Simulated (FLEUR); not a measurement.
# ErP: which magnetic order is lowest, part 2 of 3

Does ErP prefer parallel or opposed moments?

FLEUR MaX-R8.1; PBE with U = 6.7 eV, J = 0.7 eV on Er f; all-electron FLAPW, Dirac cores, scalar-relativistic bands.

So far. Step 2 (Run 1 (ferro +)): After 27 cycles the largest moment stands at 2.98 μB.

### 3. Order 2, typed as antiferro q=(0,0,1/2) +-

Reversing part of the moments tests the sign of the couplings between them.

This order needs a doubled cell of 4 atoms. The mesh is halved along the doubled vector, so that both cells sample the same points. The k list default-1 (kpts.xml, not shown) is a Γ-centred 8×8×4 mesh.

Contents of inp.xml:

```
<?xml version="1.0" encoding="UTF-8" standalone="no"?>
<fleurInput fleurInputVersion="0.39">
   <comment>
      ErP
   </comment>
   <calculationSetup>
      <cutoffs Kmax="3.68" Gmax="11.0" GmaxXC="11.0" numbands="0"/>
      <scfLoop itmax="130" minDistance="0.0001" maxIterBroyd="15" imix="Anderson" alpha="0.05" precondParam="0.0" spinf="2.0" sdNocoIR="T"/>
      <coreElectrons ctail="T" frcor="F" kcrel="0" coretail_lmax="0"/>
      <xcFunctional name="pbe" relativisticCorrections="F"/>
      <magnetism jspins="2"/>
      <soc l_soc="F" theta="0.0" phi="0.0" spav="F"/>
      <expertModes spex="0" secvar="F"/>
      <geometryOptimization l_f="F" forcealpha="1.0" forcemix="BFGS" epsdisp="0.00001" epsforce="0.00001"/>
      <ldaU l_linMix="F" mixParam="0.05" spinf="1.0"/>
   </calculationSetup>
   <cell>
      <bzIntegration valenceElectrons="54.0" mode="hist" fermiSmearingEnergy="0.00293995">
         <kPointListSelection listName="default-1"/>
         <xi:include xmlns:xi="http://www.w3.org/2001/XInclude" href="kpts.xml"> </xi:include>
      </bzIntegration>
      <xi:include xmlns:xi="http://www.w3.org/2001/XInclude" href="sym.xml"> </xi:include>
      <bulkLattice scale="1.0">
         <bravaisMatrix>
            <row-1>    0.0000000000000000     5.2931794116418232     5.2931794116418232</row-1>
            <row-2>    5.2931794116418232     0.0000000000000000     5.2931794116418232</row-2>
            <row-3>   10.5863588232836463    10.5863588232836463     0.0000000000000000</row-3>
         </bravaisMatrix>
      </bulkLattice>
   </cell>
   <atomSpecies>
      <species name="Erbium (Er3.000" element="Er" atomicNumber="68">
         <mtSphere radius="2.8" gridPoints="925" logIncrement="0.014"/>
         <atomicCutoffs lmax="10" lnonsphr="8"/>
         <electronConfig flipSpins="F">
            <coreConfig>(1s1/2) (2s1/2) (2p1/2) (2p3/2) (3s1/2) (3p1/2) (3p3/2) (4s1/2) (3d3/2) (3d5/2) (4p1/2) (4p3/2) (4d3/2) (4d5/2)</coreConfig>
            <valenceConfig>(5s1/2) (5p1/2) (5p3/2) (6s1/2) (4f5/2) (4f7/2)</valenceConfig>
            <stateOccupation state="(4f5/2)" spinUp="3.0" spinDown="2.1428571428571"/>
            <stateOccupation state="(4f7/2)" spinUp="4.0" spinDown="2.8571428571429"/>
         </electronConfig>
         <energyParameters s="6" p="6" d="5" f="4"/>
         <ldaU l="3" U="6.7" J="0.7" l_amf="F"/>
         <lo type="SCLO" l="0" n="5" eDeriv="0"/>
         <lo type="SCLO" l="1" n="5" eDeriv="0"/>
      </species>
      <species name="Erbium (Er-3.000" element="Er" atomicNumber="68">
         <mtSphere radius="2.8" gridPoints="925" logIncrement="0.014"/>
         <atomicCutoffs lmax="10" lnonsphr="8"/>
         <electronConfig flipSpins="F">
            <coreConfig>(1s1/2) (2s1/2) (2p1/2) (2p3/2) (3s1/2) (3p1/2) (3p3/2) (4s1/2) (3d3/2) (3d5/2) (4p1/2) (4p3/2) (4d3/2) (4d5/2)</coreConfig>
            <valenceConfig>(5s1/2) (5p1/2) (5p3/2) (6s1/2) (4f5/2) (4f7/2)</valenceConfig>
            <stateOccupation state="(4f5/2)" spinUp="2.1428571428571" spinDown="3.0"/>
            <stateOccupation state="(4f7/2)" spinUp="2.8571428571429" spinDown="4.0"/>
         </electronConfig>
         <energyParameters s="6" p="6" d="5" f="4"/>
         <ldaU l="3" U="6.7" J="0.7" l_amf="F"/>
         <lo type="SCLO" l="0" n="5" eDeriv="0"/>
         <lo type="SCLO" l="1" n="5" eDeriv="0"/>
      </species>
      <species name="Phosphorous (P)" element="P" atomicNumber="15">
         <mtSphere radius="2.04" gridPoints="675" logIncrement="0.017"/>
         <atomicCutoffs lmax="8" lnonsphr="6"/>
         <electronConfig flipSpins="F">
            <coreConfig>(1s1/2) (2s1/2) (2p1/2) (2p3/2)</coreConfig>
            <valenceConfig>(3s1/2) (3p1/2) (3p3/2)</valenceConfig>
            <stateOccupation state="(3p1/2)" spinUp="0.500000" spinDown="0.500000"/>
            <stateOccupation state="(3p3/2)" spinUp="1.000000" spinDown="1.000000"/>
         </electronConfig>
         <energyParameters s="3" p="3" d="3" f="4"/>
      </species>
   </atomSpecies>
   <atomGroups>
      <atomGroup species="Erbium (Er3.000">
         <relPos label="                   1">.0000000000 .0000000000 .0000000000</relPos>
         <force calculate="T" relaxXYZ="TTT"/>
      </atomGroup>
      <atomGroup species="Erbium (Er-3.000">
         <relPos label="                   2">.0000000000 .0000000000 1.000/2.000</relPos>
         <force calculate="T" relaxXYZ="TTT"/>
      </atomGroup>
      <atomGroup species="Phosphorous (P)">
         <relPos label="                   3">1.000/2.000 1.000/2.000 1.000/4.000</relPos>
         <relPos label="                   4">1.000/2.000 1.000/2.000 -1.000/4.000</relPos>
         <force calculate="T" relaxXYZ="TTT"/>
      </atomGroup>
   </atomGroups>
   <output dos="F" band="F" slice="F">
      <bandDOS minEnergy="-.5*Htr" maxEnergy="0.5*Htr" sigma="0.015" storeEVData="T"/>
      <plotting iplot="0" polar="F">
         <plot TwoD="T" vec1="  1.0  0.0  0.0" vec2="  0.0  1.0  0.0" vec3="  0.0  0.0  1.0" zero="  0.0  0.0  0.0" file="plot"/>
      </plotting>
      <moessbauerParams electricFieldGradient="F" isomerShift="F" coreHyperfine="F" valenceHyperfine="F"/>
   </output>
</fleurInput>
```

Contents of crystal.txt:

```
ErP
&input film=F cartesian=F /
0.00000000000  2.80102991790  2.80102991790
2.80102991790  0.00000000000  2.80102991790
5.60205983580  5.60205983580  0.00000000000
1.8897261246
1.0 1.0 1.0

4
68 0.00000000000  0.00000000000  0.00000000000 : 3.000
68 0.00000000000  0.00000000000  0.50000000000 : -3.000
15 0.50000000000  0.50000000000  0.25000000000
15 0.50000000000  0.50000000000  0.75000000000

&kpt div1=8 div2=8 div3=4 gamma=T /
```

Launch:

```
> OMP_NUM_THREADS=1 inpgen -f crystal.txt > inpgen.log  # inp.xml is then edited as shown
> OMP_NUM_THREADS=1 mpirun -n 4 fleur_MPI > fleur.log
```

The program printed:

```text
[banner, memory and clock lines left out]
Welcome to FLEUR        (www.flapw.de)
      MaX-Release 8.1          (www.max-centre.eu)

 ========== k-point set info ==========
 Selected k-point list: default-1
 k-point list type: mesh
 0 x 0 x 0
 Number of k points: 80

 ------------Calculation Setup---------------------------
 Number of PE/node        :            4
 Number of OMP-threads    :            1
 k-points in parallel     :            4
 pe's per k-point         :            1
 No of k-point loops      :           20
 Eigenvalue solver        :       lapack
 Number of basis functions:          542
 Approximate size of matrices (H+S) per k-point:         0.004 GB
 Iteration:     1   Distance:      62.79308684 me/bohr^3
 Iteration:     2   Distance:      49.90689978 me/bohr^3
 Iteration:     3   Distance:      46.63508153 me/bohr^3
 Iteration:     4   Distance:      77.08572856 me/bohr^3
 Iteration:     5   Distance:      28.80487094 me/bohr^3
 Iteration:     6   Distance:      45.74038172 me/bohr^3
 Iteration:     7   Distance:       5.19534146 me/bohr^3
 Iteration:     8   Distance:       5.54601036 me/bohr^3
 Iteration:     9   Distance:       4.38563440 me/bohr^3
 Iteration:    10   Distance:       4.15642485 me/bohr^3
[... 12 iterations left out ...]
 Iteration:    23   Distance:       0.00666523 me/bohr^3
 Iteration:    24   Distance:       0.00227406 me/bohr^3
 Iteration:    25   Distance:       0.00362317 me/bohr^3
 Iteration:    26   Distance:       0.00504445 me/bohr^3
 Iteration:    27   Distance:       0.00267555 me/bohr^3
 Iteration:    28   Distance:       0.00113343 me/bohr^3
 Iteration:    29   Distance:       0.00021086 me/bohr^3
 Iteration:    30   Distance:       0.00019080 me/bohr^3
 Iteration:    31   Distance:       0.00013053 me/bohr^3
 Iteration:    32   Distance:       0.00007936 me/bohr^3

 ********************************************************************
 Run finished successfully
 Stop message:
   all done
 ********************************************************************

--- out.xml (last complete iteration) ---
<iteration numberForCurrentRun="   32" overallNumber="   32">
         [... left out ...]
         <bandgap value="0.0972960620" units="eV"/>
         <sumValenceSingleParticleEnergies value="-10.0564973310" units="Htr"/>
         <FermiEnergy value="0.2812888842" units="Htr"/>
         <valenceDensity>
            <mtCharges spin="1">
               <mtCharge atomType="1" total="11.6028195" s="1.1050250" p="3.0582889" d="0.4391821" f="6.9948829"/>
               <mtCharge atomType="2" total="8.6200655" s="1.1001490" p="3.0485980" d="0.4034153" f="4.0625725"/>
               <mtCharge atomType="3" total="1.4720120" s="0.5644682" p="0.8968183" d="0.0097038" f="0.0008303"/>
            </mtCharges>
            <mtCharges spin="2">
               <mtCharge atomType="1" total="8.6200647" s="1.1001490" p="3.0485979" d="0.4034150" f="4.0625721"/>
               <mtCharge atomType="2" total="11.6028201" s="1.1050251" p="3.0582890" d="0.4391825" f="6.9948829"/>
               <mtCharge atomType="3" total="1.4720120" s="0.5644682" p="0.8968183" d="0.0097038" f="0.0008303"/>
            </mtCharges>
            <spinDependentCharge spin="1" total="27.0000001" interstitial="3.8330910" mtSpheres="23.1669091"/>
            <spinDependentCharge spin="2" total="26.9999999" interstitial="3.8330911" mtSpheres="23.1669089"/>
            <totalCharge value="54.0000000000"/>
         </valenceDensity>
         [... left out ...]
         <magneticMomentsInMTSpheres units="muBohr">
            <globalMagMoment atomType="1" vec="0.00000   0.00000   2.98275"/>
            <localMagMoment atomType="1" vec="0.00000   0.00000   2.98275"/>
            <globalMagMoment atomType="2" vec="0.00000   0.00000  -2.98275"/>
            <localMagMoment atomType="2" vec="0.00000   0.00000  -2.98275"/>
            <globalMagMoment atomType="3" vec="0.00000   0.00000   0.00000"/>
            <localMagMoment atomType="3" vec="0.00000   0.00000   0.00000"/>
         </magneticMomentsInMTSpheres>
         [... left out ...]
         <totalEnergy value="   -26883.8541049242" units="Htr">
            <sumOfEigenvalues value="   -16444.6489941823">
               <coreElectrons value="-16434.5924968512"/>
               <valenceElectrons value="-10.0564973310"/>
            </sumOfEigenvalues>
            <densityCoulombPotentialIntegral value="-45260.7751992213"/>
            <densityEffectivePotentialIntegral value="-46051.1703346304"/>
            <chargeDenXCDenIntegral value="-605.0014296713"/>
            <FockExchangeEnergyValence value="0.0000000000"/>
            <FockExchangeEnergyCore value="0.0000000000"/>
         [... left out ...]
            <dftUCorrection value="-2.4089895794"/>
            <tkbTimesEntropy value="0.0003393198"/>
            <freeEnergy value="-26883.8544442440"/>
            <extrapolationTo0K value="-26883.8542745841"/>
         </totalEnergy>
         [... left out ...]
         <ldaUDensityMatrixConvergence>
            <distance spin="1" distance="0.000007"/>
            <distance spin="2" distance="0.000007"/>
         </ldaUDensityMatrixConvergence>
         <densityConvergence units="me/bohr^3">
            <chargeDensity spin="1" distance="0.0000457669"/>
            <chargeDensity spin="2" distance="0.0000469016"/>
            <overallChargeDensity distance="0.0000793614"/>
            <spinDensity distance="0.0000478593"/>
         </densityConvergence>
      </iteration>
```

It took 2.7 min on 4 MPI ranks of Arm Neoverse V2, shared host; peak memory 0.45 GiB.

Spin moment in the muffin-tin sphere by atom:

| atom | spin moment in the muffin-tin sphere (μB) |
| --- | --- |
| Er1 | 2.98 |
| Er2 | -2.98 |
| P3 | 0.00 |
| P4 | 0.00 |

Numbers from this step:

```yaml
free_energy: -731546.9471 eV
program_s_band_gap_on_this_mesh_in_a_metal_only_a_level_spacing: 0.09730 eV
magnetization: 0 μB
final_state: antiferromagnetic
```

It lies 0.140 meV a seeded atom under the first start, and its largest moment is 2.98 μB against 2.98 μB.

### 4. Order 3, typed as antiferro q=(0,1/2,1/2) +-

Reversing part of the moments tests the sign of the couplings between them.

This order needs a doubled cell of 4 atoms. The mesh is halved along the doubled vector, so that both cells sample the same points. The k list default-1 (kpts.xml, not shown) is a Γ-centred 8×4×8 mesh.

Edit inp.xml of step 3 so:

```diff
@@ -25,4 +25,4 @@
             <row-1>    0.0000000000000000     5.2931794116418232     5.2931794116418232</row-1>
-            <row-2>    5.2931794116418232     0.0000000000000000     5.2931794116418232</row-2>
-            <row-3>   10.5863588232836463    10.5863588232836463     0.0000000000000000</row-3>
+            <row-2>   10.5863588232836463     0.0000000000000000    10.5863588232836463</row-2>
+            <row-3>   10.5863588232836463     5.2931794116418232     5.2931794116418232</row-3>
          </bravaisMatrix>
@@ -77,3 +77,3 @@
       <atomGroup species="Erbium (Er-3.000">
-         <relPos label="                   2">.0000000000 .0000000000 1.000/2.000</relPos>
+         <relPos label="                   2">.0000000000 1.000/2.000 .0000000000</relPos>
          <force calculate="T" relaxXYZ="TTT"/>
@@ -81,4 +81,7 @@
       <atomGroup species="Phosphorous (P)">
-         <relPos label="                   3">1.000/2.000 1.000/2.000 1.000/4.000</relPos>
-         <relPos label="                   4">1.000/2.000 1.000/2.000 -1.000/4.000</relPos>
+         <relPos label="                   3">1.000/2.000 .0000000000 1.000/2.000</relPos>
+         <force calculate="T" relaxXYZ="TTT"/>
+      </atomGroup>
+      <atomGroup species="Phosphorous (P)">
+         <relPos label="                   4">1.000/2.000 1.000/2.000 1.000/2.000</relPos>
          <force calculate="T" relaxXYZ="TTT"/>
```

Contents of crystal.txt:

```
ErP
&input film=F cartesian=F /
0.00000000000  2.80102991790  2.80102991790
5.60205983580  0.00000000000  5.60205983580
5.60205983580  2.80102991790  2.80102991790
1.8897261246
1.0 1.0 1.0

4
68 0.00000000000  0.00000000000  0.00000000000 : 3.000
68 0.00000000000  0.50000000000  0.00000000000 : -3.000
15 0.50000000000  0.00000000000  0.50000000000
15 0.50000000000  0.50000000000  0.50000000000

&kpt div1=8 div2=4 div3=8 gamma=T /
```

The program printed:

```text
[banner, memory and clock lines left out]
Welcome to FLEUR        (www.flapw.de)
      MaX-Release 8.1          (www.max-centre.eu)

 ========== k-point set info ==========
 Selected k-point list: default-1
 k-point list type: mesh
 0 x 0 x 0
 Number of k points: 80

 [... set-up left out ...]
 Iteration:     1   Distance:      62.83679389 me/bohr^3
 Iteration:     2   Distance:      49.89419991 me/bohr^3
 Iteration:     3   Distance:      46.63681720 me/bohr^3
 Iteration:     4   Distance:      75.88078676 me/bohr^3
 Iteration:     5   Distance:      29.03211025 me/bohr^3
[...]
[... left out ...]
            <freeEnergy value="-26883.8544139192"/>
            <extrapolationTo0K value="-26883.8542471590"/>
         </totalEnergy>
         [... left out ...]
         <ldaUDensityMatrixConvergence>
            <distance spin="1" distance="0.000003"/>
            <distance spin="2" distance="0.000003"/>
         </ldaUDensityMatrixConvergence>
         <densityConvergence units="me/bohr^3">
            <chargeDensity spin="1" distance="0.0000378513"/>
            <chargeDensity spin="2" distance="0.0000377908"/>
            <overallChargeDensity distance="0.0000643413"/>
            <spinDensity distance="0.0000397734"/>
         </densityConvergence>
      </iteration>
```

Elapsed: 3.1 min, on 4 MPI ranks; peak memory 0.49 GiB.

Spin moment in the muffin-tin sphere by atom:

| atom | spin moment in the muffin-tin sphere (μB) |
| --- | --- |
| Er1 | 2.98 |
| Er2 | -2.98 |
| P3 | 0.00 |
| P4 | 0.00 |

Read from the output:

```
free energy                                                       : -731546.9462 eV
program's band gap on this mesh (in a metal only a level spacing) : 0.07326 eV
magnetization                                                     : 0 μB
final state                                                       : antiferromagnetic
```

It lies 0.272 meV a seeded atom over the first start, and its largest moment is 2.98 μB against 2.98 μB.

### 5. The states side by side

Free energies are divided by the number of seeded atoms, so that cells of unlike size compare. Wavevectors q in the names are fractions of the primitive cell's reciprocal vectors.

Orders:

| start | final state | typed order kept | energy over the lowest (meV a seeded atom) | largest sphere moment (μB) | net moment (μB a primitive cell) | mesh matched | CPU time (s) |
| --- | --- | --- | --- | --- | --- | --- | --- |
| ferro + | ferromagnetic | yes | 0.1401 | 2.983 | 2.986 | yes | 75.76 |
| antiferro q=(0,0,1/2) +- | antiferromagnetic | yes | 0 | 2.983 | 0 | yes | 649.3 |
| antiferro q=(0,1/2,1/2) +- | antiferromagnetic | yes | 0.4126 | 2.977 | 0 | yes | 734.6 |

(Part 2 of 3 ends here.)

[Logs and program files are shortened in this print: banners, set-up blocks, solver, clock and traceback lines can be left out without a mark of their own.]

[Logs are printed without paths, hosts, clocks, repeated set-up lines and the standing remarks that a program may print on its own settings, such as how far it seeks lower states.]

[Hosts, paths, dates, database ids (printed as entryN), source tags and the programs' standing remarks are cut or masked in the printed files.]

[Where a cell is said to come from a database of computed structures, the database is the Materials Project.]
